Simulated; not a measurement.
## Sb_Al (+2) in a 72-atom cell of AlN (P6_3mc)

Aim: the structure, spin and electronic states of Sb_Al in AlN (P6_3mc) with charge +2. The model is a cell of 72 host atoms with 1 Al taken out and 1 Sb put in.

Method: plane-wave PAW DFT, r2SCAN; relaxation and single points of a defect supercell at fixed charge in a uniform background.

## 1. The structure

The cell holds 72 atoms: 35 Al, 36 N and 1 Sb. Its edges and angles: a = 9.320 Å, b = 9.320 Å, c = 9.956 Å, α = 90.0°, β = 90.0°, γ = 120.0°. It derives from AlN (space group P6_3mc). Nearest the centre at fractional (0.444, 0.556, 0.500): Sb34 at 0.00 Å, N11 at 1.89 Å, N43 at 1.89 Å, N35 at 1.89 Å, N40 at 1.90 Å, Al9 at 3.07 Å, Al13 at 3.07 Å, Al41 at 3.07 Å. The cell carries charge +2.

Structure file:

```xyz
72
Lattice="9.3196 0.0000 0.0000 -4.6598 8.0710 0.0000 0.0000 0.0000 9.9565" Properties=species:S:1:pos:R:3 pbc="T T T"
Al    1.5533    0.8968    2.4852
Al    0.0000    1.7936    4.9743
N     1.5533    0.8968    4.3848
N     0.0000    1.7936    1.8957
Al    1.5533    0.8968    7.4634
Al    0.0000    1.7936    9.9525
N     1.5533    0.8968    9.3631
N     0.0000    1.7936    6.8739
Al    0.0000    3.5871    2.4852
Al   -1.5533    4.4839    4.9743
N     0.0000    3.5871    4.3848
N    -1.5533    4.4839    1.8957
Al    0.0000    3.5871    7.4634
Al   -1.5533    4.4839    9.9525
N     0.0000    3.5871    9.3631
N    -1.5533    4.4839    6.8739
Al   -1.5533    6.2774    2.4852
Al   -3.1065    7.1742    4.9743
N    -1.5533    6.2774    4.3848
N    -3.1065    7.1742    1.8957
Al   -1.5533    6.2774    7.4634
Al   -3.1065    7.1742    9.9525
N    -1.5533    6.2774    9.3631
N    -3.1065    7.1742    6.8739
Al    4.6598    0.8968    2.4852
Al    3.1065    1.7936    4.9743
N     4.6598    0.8968    4.3848
N     3.1065    1.7936    1.8957
Al    4.6598    0.8968    7.4634
Al    3.1065    1.7936    9.9525
N     4.6598    0.8968    9.3631
N     3.1065    1.7936    6.8739
Al    3.1065    3.5871    2.4852
Sb    1.5533    4.4839    4.9743
N     3.1065    3.5871    4.3848
N     1.5533    4.4839    1.8957
Al    3.1065    3.5871    7.4634
Al    1.5533    4.4839    9.9525
N     3.1065    3.5871    9.3631
N     1.5533    4.4839    6.8739
Al    1.5533    6.2774    2.4852
Al    0.0000    7.1742    4.9743
N     1.5533    6.2774    4.3848
N     0.0000    7.1742    1.8957
Al    1.5533    6.2774    7.4634
Al    0.0000    7.1742    9.9525
N     1.5533    6.2774    9.3631
N     0.0000    7.1742    6.8739
Al    7.7663    0.8968    2.4852
Al    6.2130    1.7936    4.9743
N     7.7663    0.8968    4.3848
N     6.2130    1.7936    1.8957
Al    7.7663    0.8968    7.4634
Al    6.2130    1.7936    9.9525
N     7.7663    0.8968    9.3631
N     6.2130    1.7936    6.8739
Al    6.2130    3.5871    2.4852
Al    4.6598    4.4839    4.9743
N     6.2130    3.5871    4.3848
N     4.6598    4.4839    1.8957
Al    6.2130    3.5871    7.4634
Al    4.6598    4.4839    9.9525
N     6.2130    3.5871    9.3631
N     4.6598    4.4839    6.8739
Al    4.6598    6.2774    2.4852
Al    3.1065    7.1742    4.9743
N     4.6598    6.2774    4.3848
N     3.1065    7.1742    1.8957
Al    4.6598    6.2774    7.4634
Al    3.1065    7.1742    9.9525
N     4.6598    6.2774    9.3631
N     3.1065    7.1742    6.8739
```

The host's dielectric constants go in as inputs: (4.49, 4.49, 4.72) for the electrons alone, (8.15, 8.15, 9.65) with the ions, computed on the host (DFPT, PBEsol, on the r2SCAN cell), and a cell off the functional's own equilibrium shifts the ionic part.

The cell's shortest repeat is 9.3 Å.

## 2. Relaxing the atoms, r2SCAN

Random displacements of about 0.05 Å break the site symmetry at the start, so that the relaxation can reach a distorted minimum if there is one. Forces are taken at one point at (¼, ¼, ¼). The cell holds 2 electrons fewer than the neutral one, with a uniform background that keeps it neutral on the whole.

Input file qp2.relax/input.yaml:

```yaml
crystal:
  lattice:
    - [3.10652185, 3.0e-08, 0.0]
    - [-1.55326095, 2.69032682, 0.0]
    - [0.0, 0.0, 4.97823886]
  atoms:
    - { symbol: Al, position: [0.66666667, 0.33333333, 0.49920333] }
    - { symbol: Al, position: [0.33333333, 0.66666667, 0.99920333] }
    - { symbol: "N", position: [0.66666667, 0.33333333, 0.88079667] }
    - { symbol: "N", position: [0.33333333, 0.66666667, 0.38079667] }
  supercell: [3, 3, 2]
  defects: [{ substitution: { at: 33, symbol: Sb } }]
total_charge: 2
basis:
  ecutwfc: 500
  xc_grid: 2
hamiltonian:
  xc: r2scan
  pseudopotentials: { kind: paw, paw: { folder: soft_1 } }
kpoints:
  mp_grid: { grid: [1, 1, 1], shift: [0.25, 0.25, 0.25] }
scf:
  occupations: { method: fixed }
  max_iter: 100
output:
  forces: true
  charged_corrections: { epsilon: [4.49, 4.49, 4.72], static_epsilon: [8.15, 8.15, 9.65] }
relax:
  f_tol: 0.02
  max_steps: 80
  random_displacement: { amplitude: 0.05, seed: 9966 }
checkpoint:
  write: "../qp2.relax.run"
  compress: false
  write_wavefunctions: true
  write_every: 100000
```

The run is started by

```sh
> dft run input.yaml --threads 4 --pin off --max-ram 7536MiB --backend cpu --events-out ev --progress --plain --runs-dir out
```

Numbers of over 12 decimals in the logs are rounded to 6 here.

Output:

```text
[... repeated set-up lines and file paths are left out, and long positions are rounded to six places ...]
Engine: dft, x86_64-unknown-linux-gnu
Pseudopotentials: kind: paw
Pseudopotential: Al, paw, valence charge 3, recommended cutoff 500 eV (meta_gga), soft_1/Al.paw
Pseudopotential: N, paw, valence charge 5, recommended cutoff 500 eV (meta_gga), soft_1/N.paw
Pseudopotential: Sb, paw, valence charge 15, recommended cutoff 500 eV (meta_gga), soft_1/Sb.paw
Functional definition: r2SCAN
  parameter k0 = 0.174
  parameter k1 = 0.065
  parameter a1 = 4.9479
  exchange = r2scan_x(k0 = k0, k1 = k1, a1 = a1)
  correlation = r2scan_c
Crystal: 72 atoms, lattice volume = 748.907 Å³
Basis set: ecut = 500 eV, 18913 PW (Γ), exchange–correlation on 144×144×150 points (8 copies of the dense FFT grid, shifted against one another)
Bands: 221, of which v1, the nominal top of the filled ones, is band 149 counted from 1 (148 counted from 0)
Symmetry: 1 space group operations
k-points: 1
Non-local potential: Al, projectors of the file, l = 0: 2, l = 1: 2, l = 2: 1
Non-local potential: N, projectors of the file, l = 0: 2, l = 1: 2, l = 2: 1
Non-local potential: Sb, projectors of the file, l = 0: 2, l = 1: 2, l = 2: 2, l = 3: 1
PAW form: soft (Blöchl's): semilocal exchange-correlation on the pseudo side does not see the compensation charge
PAW frozen core: Al, regenerated for the run's functional (the file was generated under x = pbe(κ = 0.804, μ = 0.219515), c = pbe(β = 0.066725))
PAW frozen core: N, regenerated for the run's functional (the file was generated under x = pbe(κ = 0.804, μ = 0.219515), c = pbe(β = 0.066725))
PAW frozen core: Sb, regenerated for the run's functional (the file was generated under x = pbe(κ = 0.804, μ = 0.219515), c = pbe(β = 0.066725))
PAW one-centre angular grid: Al, 302 points (default); XC on 160 Gauss nodes
PAW one-centre angular grid: N, 302 points (default); XC on 160 Gauss nodes
PAW one-centre angular grid: Sb, 590 points (default); XC on 160 Gauss nodes
Initial density: superposition of atomic densities (chi_scale 0.1, normalization cell, long waves kept (reshape's long-wave potential 0.13 eV rms))
Initial wavefunctions: pseudopotential atomic-orbital guess
Functional: x = r2scan, c = r2scan; τ floored in thin density (d = 2e-4 eV/Å³)
SCF iter   1: F=—  HF=-39438.533519 eV  |F-HF|=—  |Δ(HF+E_count)|=         —  Δρ=1.42e-1  dr2=1.85e2  dr2_τ=2.04e1  ethr=3.10e-3  ⟨swp⟩=5.0  Hψ=751  notcnv=0  defer=68
preconditioner: auto → Resta (q_TF=auto, 2.340 Å⁻¹)  ε∞=3.3  [insulator: Δε(μ)=5.969 eV  Ē_g=15.331 eV  n_scr=162 (ndim 8)  ℏωp=23.0 eV  f_vac=0.000  ε∞_Penn≈3.3]
SCF iter   2: F=—  HF=-39391.436190 eV  |F-HF|=—  |Δ(HF+E_count)|=    4.71e1  Δρ=4.81e-2  dr2=1.18e1  dr2_τ=4.18e0  ethr=3.10e-3  ⟨swp⟩=4.0  Hψ=530  notcnv=0  defer=68
SCF iter   3: F=—  HF=-39395.389957 eV  |F-HF|=—  |Δ(HF+E_count)|=    3.95e0  Δρ=2.47e-2  dr2=3.01e0  dr2_τ=1.57e-1  ethr=3.10e-3  ⟨swp⟩=3.0  Hψ=382  notcnv=0  defer=68
SCF iter   4: F=—  HF=-39395.693282 eV  |F-HF|=—  |Δ(HF+E_count)|=   3.03e-1  Δρ=2.78e-3  dr2=4.93e-2  dr2_τ=6.19e-3  ethr=1.01e-3  ⟨swp⟩=3.0  Hψ=300  notcnv=0  defer=69
SCF iter   5: F=—  HF=-39395.688776 eV  |F-HF|=—  |Δ(HF+E_count)|=   4.51e-3  Δρ=9.36e-4  dr2=5.85e-3  dr2_τ=1.07e-3  ethr=1.66e-5  ⟨swp⟩=3.0  Hψ=347  notcnv=0  defer=70
SCF iter   6: F=—  HF=-39395.687799 eV  |F-HF|=—  |Δ(HF+E_count)|=   9.77e-4  Δρ=2.39e-4  dr2=4.75e-4  dr2_τ=3.59e-5  ethr=1.96e-6  ⟨swp⟩=2.0  Hψ=299  notcnv=0  defer=70
SCF iter   7: F=—  HF=-39395.687831 eV  |F-HF|=—  |Δ(HF+E_count)|=   3.25e-5  Δρ=5.58e-5  dr2=1.94e-5  dr2_τ=2.32e-6  ethr=1.59e-7  ⟨swp⟩=2.0  Hψ=297  notcnv=0  defer=70
SCF iter   8: F=-39395.687832 eV  HF=-39395.687834 eV  |F-HF|=1.62e-6  |Δ(HF+E_count)|=   2.06e-6  Δρ=2.08e-5  dr2=2.91e-6  dr2_τ=4.81e-7  ethr=3.36e-9  ⟨swp⟩=4.0  Hψ=623  notcnv=0
SCF 1 converged in 8 iterations: F = -39395.687832 eV  dr2 = 2.91e-6
  greatest PAW one-centre occupation: 0.996 electrons in one spin orbital (limit 2), on the Sb atom at site 33 (counted from 0), in its partial waves of l = 2
relax step   1: F+E_penalty+E_count = -39395.68783188 eV  Δ(F+E_penalty+E_count) = +0.000e0 eV  max|allowed force component| = 3.026e0 eV/Å  Δτ_max = 0.0000 Å  (8 SCF iters, dr2 threshold 1.00e-5 eV, accepted)
[... the SCF cycles and remarks between the steps are left out from here to the last step ...]
relax step   2: F+E_penalty+E_count = -39397.94381613 eV  Δ(F+E_penalty+E_count) = -2.256e0 eV  max|allowed force component| = 1.146e0 eV/Å  Δτ_max = 0.1019 Å  (6 SCF iters, dr2 threshold 1.00e-4 eV, accepted)
relax step   3: F+E_penalty+E_count = -39398.54228194 eV  Δ(F+E_penalty+E_count) = -5.985e-1 eV  max|allowed force component| = 1.092e-1 eV/Å  Δτ_max = 0.0543 Å  (6 SCF iters, dr2 threshold 8.21e-5 eV, accepted)
relax step   4: F+E_penalty+E_count = -39398.54621939 eV  Δ(F+E_penalty+E_count) = -3.937e-3 eV  max|allowed force component| = 4.525e-2 eV/Å  Δτ_max = 0.0101 Å  (6 SCF iters, dr2 threshold 7.46e-7 eV, accepted)
SCF iter   1: F=—  HF=-39398.548279 eV  |F-HF|=—  |Δ(HF+E_count)|=         —  Δρ=3.44e-4  dr2=9.59e-4  dr2_τ=3.24e-3  ethr=2.54e-6  ⟨swp⟩=5.0  Hψ=428  notcnv=0  defer=70
SCF iter   2: F=—  HF=-39398.548044 eV  |F-HF|=—  |Δ(HF+E_count)|=   2.36e-4  Δρ=1.91e-4  dr2=2.95e-4  dr2_τ=5.15e-6  ethr=3.22e-7  ⟨swp⟩=2.0  Hψ=376  notcnv=0  defer=70
SCF iter   3: F=—  HF=-39398.547966 eV  |F-HF|=—  |Δ(HF+E_count)|=   7.75e-5  Δρ=5.96e-5  dr2=2.37e-5  dr2_τ=4.75e-6  ethr=9.90e-8  ⟨swp⟩=2.0  Hψ=297  notcnv=0  defer=68
SCF iter   4: F=—  HF=-39398.547445 eV  |F-HF|=—  |Δ(HF+E_count)|=   5.21e-4  Δρ=1.99e-5  dr2=1.67e-6  dr2_τ=1.85e-7  ethr=7.96e-9  ⟨swp⟩=2.0  Hψ=297  notcnv=0  defer=68
SCF iter   5: F=—  HF=-39398.547446 eV  |F-HF|=—  |Δ(HF+E_count)|=   8.20e-7  Δρ=4.60e-6  dr2=1.51e-7  dr2_τ=1.55e-8  ethr=5.60e-10  ⟨swp⟩=2.0  Hψ=296  notcnv=0  defer=68
SCF iter   6: F=-39398.547446 eV  HF=-39398.547446 eV  |F-HF|=5.09e-9  |Δ(HF+E_count)|=   3.60e-8  Δρ=1.21e-6  dr2=1.09e-8  dr2_τ=1.56e-9  ethr=3.36e-11  ⟨swp⟩=4.0  Hψ=592  notcnv=0
SCF 5 converged in 6 iterations: F = -39398.547446 eV  dr2 = 1.09e-8
relax step   5: F+E_penalty+E_count = -39398.54744596 eV  Δ(F+E_penalty+E_count) = -1.227e-3 eV  max|allowed force component| = 1.593e-2 eV/Å  Δτ_max = 0.0038 Å  (6 SCF iters, accepted)
NSCF: frozen V_eff on 1 k-points
the band table was solved once a step of the walk had ended and its energy, with any forces and stress, was formed, with the checks that follow a solve (1239 applications of the Hamiltonian). They found nothing against the state; [...]
iter 1 solved again at ethr=3.66e-12 eV; its pass at ethr=3.10e-3 eV (dr2=1.09e-8 eV) is discarded
SCF iter   1: F=—  HF=-39398.547446 eV  |F-HF|=—  |Δ(HF+E_count)|=         —  Δρ=1.21e-6  dr2=1.09e-8  dr2_τ=1.56e-9  ethr=3.66e-12  ⟨swp⟩=1.0  Hψ=617  notcnv=0
SCF iter   2: F=-39398.547446 eV  HF=-39398.547446 eV  |F-HF|=6.18e-10  |Δ(HF+E_count)|=   1.28e-9  Δρ=4.35e-7  dr2=1.35e-9  dr2_τ=2.39e-10  ethr=3.65e-12  ⟨swp⟩=3.0  Hψ=515  notcnv=0
SCF 6 converged in 2 iterations: F = -39398.547446 eV  dr2 = 1.35e-9
NSCF: frozen V_eff on 1 k-points
the band table was solved once a step of the walk had ended and its energy, with any forces and stress, was formed, with the checks that follow a solve (788 applications of the Hamiltonian). They found nothing against the state; [...]
SCF converged after 2 iterations
Free energy (F): -39398.547446 eV
Harris-Foulkes:  -39398.547446 eV  (|F-HF|=6.18e-10)
Internal energy: -39398.547446 eV  (E = F + TS)
E sigma→0 (E₀):  -39398.547446 eV
Fermi energy:    7.008383 eV
--- Per-component energies (eV) ---
  E_band       = 245.440370
  E_kinetic    = 5795.200816
  E_local      = -9730.916623  (includes V_loc(G=0)·N_el)
  E_nonlocal   = 1953.142175
  E_hartree    = 3768.954634
  E_xc         = -3504.130809
  E_vxc        = -4281.960627  (∫ρ·V_xc dr)
  E_paw        = -25874.322922  (= ΣΔE_a)
  E_vpaw       = -1256.882837  (= ΣTr[D̂ρ^β])
  E_aug_tail   = 0.000501  (compensation charges beyond the density's cutoff)
  E_vtau       = 228.947661  (kinetic-family band-sum trace: ∫τ·v_τ [+ j·A + Jᵃ·Aᵃ] dr)
  E_ewald      = -11803.813159
  E_core_change = -2.662059  (= ΣΔE_core)
  E_smearing   = -0.000000  (= −TS)
  E_closure    = 0.000000  (closes the sum)
  E_deformation_potential = 35.028706  (in the stress; not in F)
  Σ components = -39398.547446   (vs F -39398.547446, Δ=0.00e0)
--- Forces (eV/Å), atoms counted from 1 ---
  atom   1  Al    -0.00739146     0.00084128     0.00159349
  atom   2  Al     0.00860500     0.00391653     0.00156256
  [... 6 atoms left out ...]
  atom   9  Al    -0.00744970    -0.00123026    -0.00500741
  [... 1 atom left out ...]
  atom  11  N     -0.00945209    -0.00429376    -0.00027511
  [... 1 atom left out ...]
  atom  13  Al    -0.00184621    -0.00289297    -0.00056384
  [... 20 atoms left out ...]
  atom  34  Sb     0.01587478    -0.00205253     0.00258538
  atom  35  N     -0.00385282    -0.00252192    -0.00226702
  [... 1 atom left out ...]
  atom  37  Al     0.00250078    -0.00429743    -0.00627844
  [... 2 atoms left out ...]
  atom  40  N     -0.00108936     0.00533812    -0.00558157
  atom  41  Al    -0.00301851    -0.00172995     0.00054101
  [... 1 atom left out ...]
  atom  43  N     -0.00335643     0.00442254    -0.00087808
  [... 1 atom left out ...]
  atom  45  Al    -0.00138423    -0.00498713     0.00194376
  [... 27 atoms left out ...]
  max |Σ_I F_I| component: 4.63e-2 eV/Å
--- Charged-cell corrections in eV (Makov–Payne, q = +2.000 e, ε = [8.150, 8.150, 9.650]) ---
  F (periodic)     = -39398.547446  (uncorrected; the corrections below are reported, never added to it)
  E_corr1          = +1.051110  (monopole, q²α_M/2ε̄L, of the cell on which ε is isotropic)
  F Makov-Payne    = -39397.496336  (F + E_corr1; no measured alignment; for a localised charge, not one spread in a band: unchecked)
  no potential alignment in this run, which stands beside a crystal: run the host's input off dft write-host-input, and read the two finished runs by dft place-levels (neither reads a slab, a wire or a sheet, whose cell leaves a vacuum)
--- Band table (eV) ---
  k-point 0: bands = ["-22.8490", "-22.8455", "-22.8454", "-22.7181", [... 213 left out ...] "18.0690", "18.0867", "18.1129", "18.1737"]
--- Relaxed structure (5 steps of the walk, 5 accepted, 0 SCFs on fresh bases) ---
  F+E_penalty+E_count = -39398.54744596 eV   max|allowed force component| = 1.593e-2 eV/Å
  atoms:
    - { symbol: Al, position: [0.222201, 0.110456, 0.248309] }
    - { symbol: Al, position: [0.105902, 0.214263, 0.500933] }
    [... 6 atoms left out ...]
    - { symbol: Al, position: [0.218385, 0.442345, 0.240157] }
    [... 1 atom left out ...]
    - { symbol: N, position: [0.211880, 0.439063, 0.436143] }
    [... 1 atom left out ...]
    - { symbol: Al, position: [0.214772, 0.440617, 0.755463] }
    [... 20 atoms left out ...]
    - { symbol: Sb, position: [0.444440, 0.556069, 0.497739] }
    - { symbol: N, position: [0.560525, 0.440061, 0.436156] }
    [... 1 atom left out ...]
    - { symbol: Al, position: [0.559730, 0.440788, 0.755454] }
    [... 2 atoms left out ...]
    - { symbol: N, position: [0.444895, 0.555570, 0.697770] }
    - { symbol: Al, position: [0.558195, 0.782194, 0.240118] }
    [... 1 atom left out ...]
    - { symbol: N, position: [0.561464, 0.788660, 0.436124] }
    [... 1 atom left out ...]
    - { symbol: Al, position: [0.559938, 0.785796, 0.755442] }
    [... 27 atoms left out ...]
```

Run time: 44 s. Hardware: 4 threads of Intel Xeon Platinum 8488C (Sapphire Rapids), shared host; peak memory 1.7 GiB.

Step by step:

```
step  energy less that of the first step (eV)  largest force component (eV/Å)
   1                                   0.0000                          3.0257
   2                                  -2.2560                          1.1458
   3                                  -2.8544                          0.1092
   4                                  -2.8584                          0.0453
   5                                  -2.8596                          0.0159
```

The atoms that moved most (Å, from the sites as typed, ahead of the random displacement, the mean shift of all atoms taken out):

```
atom      dx      dy      dz  length
Al41   0.002   0.034  -0.091   0.097
 Al9  -0.028  -0.018  -0.090   0.097
Al33   0.028  -0.016  -0.090   0.096
 N43   0.002   0.086  -0.039   0.095
 N11  -0.074  -0.045  -0.039   0.095
Al45   0.001   0.063   0.062   0.088
Al13  -0.054  -0.032   0.062   0.088
Al37   0.053  -0.031   0.062   0.087
```

The largest force component ends at 0.0159 eV/Å, within the tolerance of 0.02 eV/Å. The energy fell by 2.86 eV, counted from the randomly displaced start.

Neighbours of Sb34 at the end:

```
atom  distance (Å)
 N35         1.971
 N11         1.975
 N43         1.975
 N40         1.992
 N36         3.024
 Al9         3.147
Al41         3.148
Al33         3.151
Al10         3.164
Al42         3.165
Al13         3.166
Al45         3.166
Al37         3.170
Al66         3.170
 Al2         3.171
Al58         3.172
```

(Continued in part 2 of 2.)

[Logs are printed without paths, hosts, clocks, repeated set-up lines and the standing remarks that a program may print on its own settings, such as how far it seeks lower states.]

[Hosts, paths, dates, database ids (printed as entryN), source tags and the programs' standing remarks are cut or masked in the printed files.]

[A defect's name tells the site on which it was built; relaxed atoms can leave that site.]

[For some hosts the program warned that the k-mesh of the response run may be too coarse for force constants and the static dielectric constant; such warnings are not shown here.]
